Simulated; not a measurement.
# EuO: parallel and opposed starts

Aim: find out whether EuO carries moments, and which collinear order costs least.

Method: PBE with U = 6 eV on Eu f; plane-wave spin-polarised DFT, collinear, default PAW files, self-consistent single point.

## 1. Starting point

It takes space group Fm-3m (No. 225, cubic). The conventional cell has a = 5.144 Å, b = 5.144 Å, c = 5.144 Å, α = 90.00°, β = 90.00°, γ = 90.00°. Nearest to Eu lie 6 O at 2.57 Å. O has 6 Eu at 2.57 Å nearest. Farther neighbours and most contacts between anions are not listed.

As a file:

```cif
data_structure
_symmetry_space_group_name_H-M 'Fm-3m'
_symmetry_Int_Tables_number 225
_cell_length_a 5.1439
_cell_length_b 5.1439
_cell_length_c 5.1439
_cell_angle_alpha 90.000
_cell_angle_beta 90.000
_cell_angle_gamma 90.000
_cell_volume 136.11
loop_
_atom_site_label
_atom_site_type_symbol
_atom_site_symmetry_multiplicity
_atom_site_Wyckoff_symbol
_atom_site_fract_x
_atom_site_fract_y
_atom_site_fract_z
_atom_site_occupancy
Eu1 Eu 4 a 0.00000 0.00000 0.00000 1
O1 O 4 b 0.50000 0.00000 0.00000 1
```

## 2. Order 1, typed as ferro +

A self-consistent run from these starting moments shows which magnetic state they lead to.

All moments start parallel, the simplest order.

input.yaml reads:

```yaml
crystal:
  lattice:
    - [0.0, 2.57195, 2.57195]
    - [2.57195, 0.0, 2.57195]
    - [2.57195, 2.57195, 0.0]
  atoms:
    - { symbol: Eu, position: [0.0, 0.0, 0.0], spin: 7.0 }
    - { symbol: O, position: [0.5, 0.5, 0.5] }
magnetization:
  spin_polarized: true
kpoints:
  mp_grid: { grid: [10, 10, 10] }
hamiltonian:
  xc: pbe
  hubbard: { sites: [{ species: Eu, l: f, u_eff: 6.0 }] }
scf:
  occupations: { method: fermi_dirac, width: 0.1 }
  lower_state_search: "off"
checkpoint:
  write: ground.run
  compress: false
  write_wavefunctions: false
  write_every: 100000
```

The run is started by

```bash
$ dft run input.yaml --threads 2 --pin off --max-ram 5120MiB --backend cpu --events-out ev --progress --plain --runs-dir out
```

Numbers of over 12 decimals in the logs are rounded to 6 here.

Output:

```text
Eu: projections on atomic orbitals take those of the free atom [Kr 4d10] 4f7 5s2 5p6 5d0 6s2, of charge +0.00 (hamiltonian.pseudopotentials.projection_atoms); the dataset's partial waves leave at most 1.0e-3 of an orbital's norm unspanned inside its sphere
O: projections on atomic orbitals take those of the free atom [He] 2s2 2p4, of charge +0.00 (hamiltonian.pseudopotentials.projection_atoms); the dataset's partial waves leave at most 1.9e-8 of an orbital's norm unspanned inside its sphere
Engine: dft, aarch64-unknown-linux-gnu
Pseudopotentials: kind: paw
Pseudopotential: Eu, paw, valence charge 17, recommended cutoff 420 eV (normal), Eu.paw
Pseudopotential: O, paw, valence charge 6, recommended cutoff 420 eV (normal), O.paw
Functional definition: PBE
  parameter kappa = 0.804
  parameter beta = 0.066725
  exchange = pbe_x(kappa = kappa, mu = beta*pi^2/3)
  correlation = pbe_c(beta = beta)
Crystal: 2 atoms, lattice volume = 34.027 Å³
Basis set: ecut = 420 eV, 645 PW (Γ)
Bands: 19, of which v1, the nominal top of the filled ones, is band 12 counted from 1 (11 counted from 0)
Symmetry: 48 space group operations
Space group: Fm-3m (ITA 225), of the structure as read, at distance tolerance 3.2e-5 Å
Magnetic group: BNS 225.116 (UNI 1618), of the structure as read, at distance tolerance 3.2e-5 Å
k-points: 47 of 1000
Non-local potential: Eu, projectors of the file, l = 0: 3, l = 1: 2, l = 2: 2, l = 3: 3
Non-local potential: O, projectors of the file, l = 0: 2, l = 1: 2, l = 2: 1
PAW form: soft (Blöchl's): semilocal exchange-correlation on the pseudo side does not see the compensation charge
PAW one-centre angular grid: Eu, 590 points (default); XC on 64 Gauss nodes
PAW one-centre angular grid: O, 110 points (default); XC on 64 Gauss nodes
Initial density: superposition of atomic densities (chi_scale 0.1, normalization cell)
Starting moments: Σ|m| = 7 μB on 1 of 2 sites
Initial wavefunctions: pseudopotential atomic-orbital guess
Functional: x = pbe(κ = 0.804, μ = 0.219515), c = pbe(β = 0.066725)
SCF iter   1: F=—  HF=-9335.642231 eV  |F-HF|=—  |Δ(HF+E_count)|=         —  Δρ=3.48e-1 (↑3.48e-1 ↓2.74e-1)  dr2=7.13e0  dr2_m=2.91e1  M=7.000 μB ∫|m|=7.203 μB  β_m=1.00  ethr=3.10e-3  ⟨swp⟩=5.2  Hψ=7233  notcnv=0
preconditioner: auto → none  [insulator: Δε(μ)=1.776 eV  Ē_g=14.884 eV  σ=0.100 eV  W_gap=1.00  n_scr=14 (ndim 8)  ℏωp=29.2 eV  f_vac=0.000  D(μ)=0.00/eV (n_scr^D=0)  ε∞_Penn≈4.8]
SCF iter   2: F=—  HF=-9328.093519 eV  |F-HF|=—  |Δ(HF+E_count)|=    7.55e0  Δρ=5.06e-2 (↑5.06e-2 ↓3.13e-2)  dr2=3.98e-1  dr2_m=3.77e-1  M=7.000 μB ∫|m|=7.221 μB  β_m=1.00  ethr=3.10e-3  ⟨swp⟩=3.1  Hψ=5137  notcnv=0  defer=94
SCF iter   3: F=—  HF=-9330.565917 eV  |F-HF|=—  |Δ(HF+E_count)|=    2.47e0  Δρ=1.74e-2 (↑1.74e-2 ↓1.08e-2)  dr2=1.44e-1  dr2_m=1.40e-2  M=7.000 μB ∫|m|=7.204 μB  β_m=1.00  ethr=1.73e-3  ⟨swp⟩=3.6  Hψ=3848  notcnv=0  defer=102
SCF iter   4: F=—  HF=-9333.760291 eV  |F-HF|=—  |Δ(HF+E_count)|=    3.19e0  Δρ=7.63e-3 (↑7.37e-3 ↓7.63e-3)  dr2=1.56e-2  dr2_m=9.57e-3  M=7.000 μB ∫|m|=7.204 μB  β_m=0.30  ethr=6.25e-4  ⟨swp⟩=3.1  Hψ=3847  notcnv=0  defer=109
Mixer restart at iter 4: flushing history
spin-set hold released at iteration 4 (site moments contracting): the magnetisation degrees of freedom join the quasi-Newton model from the next iteration; the mixer history was flushed
SCF iter   5: F=—  HF=-9335.183619 eV  |F-HF|=—  |Δ(HF+E_count)|=    1.42e0  Δρ=8.36e-3 (↑4.90e-3 ↓8.36e-3)  dr2=1.45e-2  dr2_m=9.51e-3  M=7.000 μB ∫|m|=7.199 μB  β_m=0.65  ethr=6.79e-5  ⟨swp⟩=2.4  Hψ=3706  notcnv=0  defer=113
SCF iter   6: F=—  HF=-9336.595009 eV  |F-HF|=—  |Δ(HF+E_count)|=    1.41e0  Δρ=1.95e-2 (↑1.95e-2 ↓6.09e-3)  dr2=1.23e-1  dr2_m=2.84e-2  M=7.000 μB ∫|m|=7.197 μB  β_m=0.49  ethr=6.31e-5  ⟨swp⟩=4.2  Hψ=5461  notcnv=0  defer=137
SCF iter   7: F=—  HF=-9336.552694 eV  |F-HF|=—  |Δ(HF+E_count)|=   4.23e-2  Δρ=3.47e-3 (↑3.47e-3 ↓2.81e-3)  dr2=1.88e-4  dr2_m=3.04e-3  M=7.000 μB ∫|m|=7.194 μB  β_m=0.69  ethr=6.31e-5  ⟨swp⟩=3.0  Hψ=4155  notcnv=0  defer=134
SCF iter   8: F=—  HF=-9336.555960 eV  |F-HF|=—  |Δ(HF+E_count)|=   3.27e-3  Δρ=1.01e-3 (↑8.13e-4 ↓1.01e-3)  dr2=2.54e-4  dr2_m=2.02e-4  M=7.000 μB ∫|m|=7.196 μB  β_m=0.81  ethr=8.16e-7  ⟨swp⟩=2.8  Hψ=3192  notcnv=0  defer=124
SCF iter   9: F=—  HF=-9336.556488 eV  |F-HF|=—  |Δ(HF+E_count)|=   5.28e-4  Δρ=1.49e-3 (↑1.49e-3 ↓1.06e-3)  dr2=1.90e-3  dr2_m=7.99e-5  M=7.000 μB ∫|m|=7.194 μB  β_m=0.54  ethr=8.16e-7  ⟨swp⟩=3.0  Hψ=3299  notcnv=0  defer=123  recentre
SCF iter  10: F=—  HF=-9336.556037 eV  |F-HF|=—  |Δ(HF+E_count)|=   4.51e-4  Δρ=1.14e-4 (↑6.31e-5 ↓1.14e-4)  dr2=1.75e-6  dr2_m=1.87e-6  M=7.000 μB ∫|m|=7.196 μB  β_m=0.68  ethr=8.16e-7  ⟨swp⟩=2.5  Hψ=3152  notcnv=0  defer=123
SCF iter  11: F=—  HF=-9336.556038 eV  |F-HF|=—  |Δ(HF+E_count)|=   1.24e-6  Δρ=2.03e-5 (↑2.03e-5 ↓1.20e-5)  dr2=7.05e-8  dr2_m=5.99e-8  M=7.000 μB ∫|m|=7.196 μB  β_m=0.84  ethr=4.35e-10  ⟨swp⟩=7.2  Hψ=9739  notcnv=0
SCF iter  12: F=-9336.556038 eV  HF=-9336.556038 eV  |F-HF|=7.00e-10  |Δ(HF+E_count)|=   6.07e-8  Δρ=7.23e-6 (↑7.23e-6 ↓5.11e-6)  dr2=7.41e-9  dr2_m=1.03e-8  M=7.000 μB ∫|m|=7.196 μB  ethr=3.06e-10  ⟨swp⟩=1.4  Hψ=4944  notcnv=0
SCF 1 converged in 12 iterations: F = -9336.556038 eV  dr2 = 7.41e-9
  greatest PAW one-centre occupation: 1.000 electrons in one spin orbital (limit 2), on the Eu atom at site 0 (counted from 0), in its partial waves of l = 0
SCF converged after 12 iterations
Magnetization: 7.0000 μB (15.0000 up, 8.0000 down)
Absolute magnetization: 7.1962 μB (∫|ρ↑−ρ↓|, with the PAW one-centre terms)
Spin contamination: 0.0135 ħ² per cell (⟨S²⟩ above its minimum at these occupations)
Per-site moments (μB) at R_I (Å): [(6.753404, 1.060929), (-0.084981, 1.060929)]
Free energy (F): -9336.556038 eV
Harris-Foulkes:  -9336.556038 eV  (|F-HF|=7.00e-10)
Internal energy: -9336.554306 eV  (E = F + TS)
E sigma→0 (E₀):  -9336.555172 eV
Entropy (-TS):   -0.001732 eV (-0.866 meV/atom)
Fermi energy:    12.960843 eV
--- Per-component energies (eV) ---
  E_band       = 53.653984
  E_kinetic    = 528.092752
  E_local      = -1967.022183  (includes V_loc(G=0)·N_el)
  E_nonlocal   = 526.624753
  E_hartree    = 773.546550
  E_xc         = -252.540632
  E_vxc        = -299.074188  (∫ρ·V_xc dr)
  E_hubbard    = 0.221957  (on-site DFT+U / exact-exchange correction)
  E_vhub       = -20.453756  (the Hubbard potential's part of the band-sum identity)
  E_paw        = -6548.684994  (= ΣΔE_a)
  E_vpaw       = -261.613322  (= ΣTr[D̂ρ^β])
  E_aug_tail   = 0.002409  (compensation charges beyond the density's cutoff)
  E_ewald      = -2396.794917
  E_smearing   = -0.001732  (= −TS)
  E_closure    = 0.000000  (closes the sum)
  Σ components = -9336.556038   (vs F -9336.556038, Δ=0.00e0)
Occupation matrices written to <dir>
```

Wall time 3.4 s (2 threads of Arm Neoverse V1, shared host); peak memory 0.33 GiB; 6.1 s of CPU time.

Site moment by atom:

```
atom  site moment (μB)
 Eu1              6.75
  O2             -0.08
```

The run ends ferromagnetic, with moments up to 6.75 μB.

## 3. Start 2: antiferro q=(0,0,1/2) +−

Wavevectors q are in fractions of the reciprocal vectors of the first cell as typed.

Opposed moments come next; the k mesh has the same density, so that energies compare.

This order needs a doubled cell of 4 atoms.

input.yaml, the sections that differ from step 2:

```yaml
crystal:
  lattice:
    - [0.0, 2.57195, 2.57195]
    - [2.57195, 0.0, 2.57195]
    - [5.1439, 5.1439, 0.0]
  atoms:
    - { symbol: Eu, position: [0.0, 0.0, 0.0], spin: 7.0 }
    - { symbol: Eu, position: [0.0, 0.0, 0.5], spin: -7.0 }
    - { symbol: O, position: [0.5, 0.5, 0.25] }
    - { symbol: O, position: [0.5, 0.5, 0.75] }
kpoints:
  mp_grid: { grid: [10, 10, 5] }
# magnetization, hamiltonian, scf, checkpoint: as in step 2
```

Output:

```text
[...]
Crystal: 4 atoms, lattice volume = 68.053 Å³
Basis set: ecut = 420 eV, 1297 PW (Γ)
Bands: 36, of which v1, the nominal top of the filled ones, is band 23 counted from 1 (22 counted from 0)
Symmetry: 12 space group operations
[...]
k-points: 58 of 500
[...]
Starting moments: Σ|m| = 14 μB on 2 of 4 sites
Starting magnetic order: antiferromagnet; a translation exchanges its spin sublattices: spin-degenerate at every k-point
[...]
SCF iter   1: F=—  HF=-18671.563855 eV  |F-HF|=—  |Δ(HF+E_count)|=         —  Δρ=3.14e-1 (↑3.14e-1 ↓3.14e-1)  dr2=1.43e1  dr2_m=5.84e1  M=0.000 μB ∫|m|=14.186 μB  β_m=1.00  ethr=3.10e-3  ⟨swp⟩=5.0  Hψ=7284  notcnv=0  defer=6
[...]
spin=Collinear: Resta preconditioning applied to the charge; magnetization (m = ρ↑ − ρ↓) channel mixes plain (no charge-response kernel on spin).
SCF iter   2: F=—  HF=-18656.724183 eV  |F-HF|=—  |Δ(HF+E_count)|=    1.48e1  Δρ=4.96e-2 (↑4.96e-2 ↓4.96e-2)  dr2=2.79e0  dr2_m=9.74e-1  M=0.000 μB ∫|m|=14.130 μB  β_m=1.00  ethr=3.10e-3  ⟨swp⟩=3.0  Hψ=5884  notcnv=0  defer=391
[...]
SCF iter  13: F=-18673.071361 eV  HF=-18673.071361 eV  |F-HF|=1.09e-7  |Δ(HF+E_count)|=   1.50e-6  Δρ=8.36e-6 (↑8.36e-6 ↓8.36e-6)  dr2=8.85e-8  dr2_m=2.58e-8  M=0.000 μB ∫|m|=14.069 μB  ethr=2.17e-10  ⟨swp⟩=13.6  Hψ=13733  notcnv=0
SCF 1 converged in 13 iterations: F = -18673.071361 eV  dr2 = 8.85e-8
[...]
SCF converged after 13 iterations
Magnetization: 0.0000 μB (23.0000 up, 23.0000 down)
Absolute magnetization: 14.0687 μB (∫|ρ↑−ρ↓|, with the PAW one-centre terms)
[...]
Per-site moments (μB) at R_I (Å): [(6.745540, 1.060929), (-6.745540, 1.060929), (3.6478541945796154e-16, 1.060929), (-3.952305116650552e-16, 1.060929)]
Free energy (F): -18673.071361 eV
[...]
Internal energy: -18673.070489 eV  (E = F + TS)
E sigma→0 (E₀):  -18673.070925 eV
Entropy (-TS):   -0.000872 eV (-0.218 meV/atom)
Fermi energy:    13.044980 eV
[...]
Occupation matrices written to <dir>
```

Wall time 7.4 s (2 threads); peak memory 0.52 GiB; 14 s of CPU time.

Site moment by atom:

```
atom  site moment (μB)
 Eu1              6.75
 Eu2             -6.75
  O3              0.00
  O4              0.00
```

The run ends antiferromagnetic, with moments up to 6.75 μB, 10.2 meV an atom above the first run in free energy.

## 4. Order 3, typed as antiferro q=(0,1/2,1/2) +−

The density is converged from the given moments; the state reached depends on that start.

The cell is doubled to 4 atoms to hold this order.

This run holds the same structure in another cell (b 3.637 → 7.275 Å, c 7.275 → 6.300 Å, α 60.0 → 30.0°, β 60.0 → 54.7°).

input.yaml, the sections that differ from step 3:

```yaml
crystal:
  lattice:
    - [0.0, 2.57195, 2.57195]
    - [5.1439, 0.0, 5.1439]
    - [5.1439, 2.57195, 2.57195]
  atoms:
    - { symbol: Eu, position: [0.0, 0.0, 0.0], spin: 7.0 }
    - { symbol: Eu, position: [0.0, 0.5, 0.0], spin: -7.0 }
    - { symbol: O, position: [0.5, 0.0, 0.5] }
    - { symbol: O, position: [0.5, 0.5, 0.5] }
kpoints:
  mp_grid: { grid: [10, 5, 10] }
# magnetization, hamiltonian, scf, checkpoint: as in step 3
```

Output:

```text
[...]
Crystal: 4 atoms, lattice volume = 68.053 Å³
Basis set: ecut = 420 eV, 1297 PW (Γ)
Bands: 36, of which v1, the nominal top of the filled ones, is band 23 counted from 1 (22 counted from 0)
Symmetry: 16 space group operations
[...]
k-points: 63 of 500
[...]
Starting moments: Σ|m| = 14 μB on 2 of 4 sites
[...]
Absolute magnetization: 14.0416 μB (∫|ρ↑−ρ↓|, with the PAW one-centre terms)
[...]
Per-site moments (μB) at R_I (Å): [(6.740712, 1.060929), (-6.740712, 1.060929), (0.029546, 1.060929), (-0.029546, 1.060929)]
Free energy (F): -18673.069006 eV
[...]
Internal energy: -18673.068000 eV  (E = F + TS)
E sigma→0 (E₀):  -18673.068503 eV
Entropy (-TS):   -0.001007 eV (-0.252 meV/atom)
Fermi energy:    13.063311 eV
[...]
Occupation matrices written to <dir>
[key lines of the parts left out:]
SCF converged after 15 iterations
Magnetization: 0.0000 μB (23.0000 up, 23.0000 down)
```

The job ended after 10 s (2 threads; peak memory 0.56 GiB).

Site moment by atom:

```
atom  site moment (μB)
 Eu1              6.74
 Eu2             -6.74
  O3              0.03
  O4             -0.03
```

The run ends antiferromagnetic, with moments up to 6.74 μB, 10.8 meV an atom above the first run in free energy.

## 5. The states side by side

Lowest of the starts tried; no proof of the ground state. Ranking, by row:

```csv
typed order,final state,order kept,energy over the lowest (meV an atom),energy (meV a magnetic atom),largest moment (μB),net moment (μB a cell),atoms
ferro +,ferromagnetic,yes,0,0,6.753,7,2
"antiferro q=(0,0,1/2) +-",antiferromagnetic,yes,10.18,20.36,6.746,0,4
"antiferro q=(0,1/2,1/2) +-",antiferromagnetic,yes,10.77,21.54,6.741,0,4
```

## 6. Against a Heisenberg model

Couplings from a run on the lowest state (constrained moments), the nearest shells, then any above a tenth of the largest J:

```csv
pair,distance (Å),mean J (meV),range within the shell (meV)
Eu–Eu,3.64,1.38,0
Eu–Eu,5.14,0.362,0
Eu–Eu,6.30,0.0139,0
Eu–Eu,7.27,0.0120,0
Eu–Eu,8.13,0.0128,0
Eu–Eu,8.91,1.0e-4,0
Eu–Eu,9.62,0.00102,0
Eu–Eu,10.29,0.00386,0
```

With E = −Σ J e·e over ordered pairs, summed pair by pair out to 10.91 Å, the orders cost (meV a magnetic atom):

| typed order | self-consistent | from the couplings |
| --- | --- | --- |
| ferro + | 0.0 | 0.0 |
| antiferro q=(0,0,1/2) +- | 20.4 | 21.7 |
| antiferro q=(0,1/2,1/2) +- | 21.5 | 23.1 |

## 7. Results

| Quantity | Value |
| --- | --- |
| lowest state found | ferromagnetic (typed ferro +) |
| largest site moment in that state | 6.75 μB |
| net moment a cell in that state | 7 μB |
| next state | antiferromagnetic, 20.4 meV a magnetic atom higher |

In words: Of the runs that finished, the ferromagnetic state from the start «ferro +» lies lowest, with moments up to 6.75 μB, 20 meV a magnetic atom below the next, an antiferromagnetic state. The moments on Eu change by no more than 1 % between the orders, so they keep their size. The couplings rank the orders as the self-consistent runs do; the largest miss is 1.55 meV, on an order at 21.5 meV.

**Limits.** Only 3 distinct collinear end states were compared; further patterns, canted and longer-period orders are not in the ranking. The cell is a database entry; whether it is the phase that this substance takes at low temperature was not checked, so the results belong to this structure alone. The program's own search for lower states was off in the run that this rests on. The 4f shell is half filled, so it carries no orbital moment to first order.

[Logs and program files are shortened in this print: banners, set-up blocks, solver, clock and traceback lines can be left out without a mark of their own.]

[Logs are printed without paths, hosts, clocks, repeated set-up lines and the standing remarks that a program may print on its own settings, such as how far it seeks lower states.]

[Hosts, paths, dates, database ids (printed as entryN), source tags and the programs' standing remarks are cut or masked in the printed files.]

[Where a cell is said to come from a database of computed structures, the database is the Materials Project.]
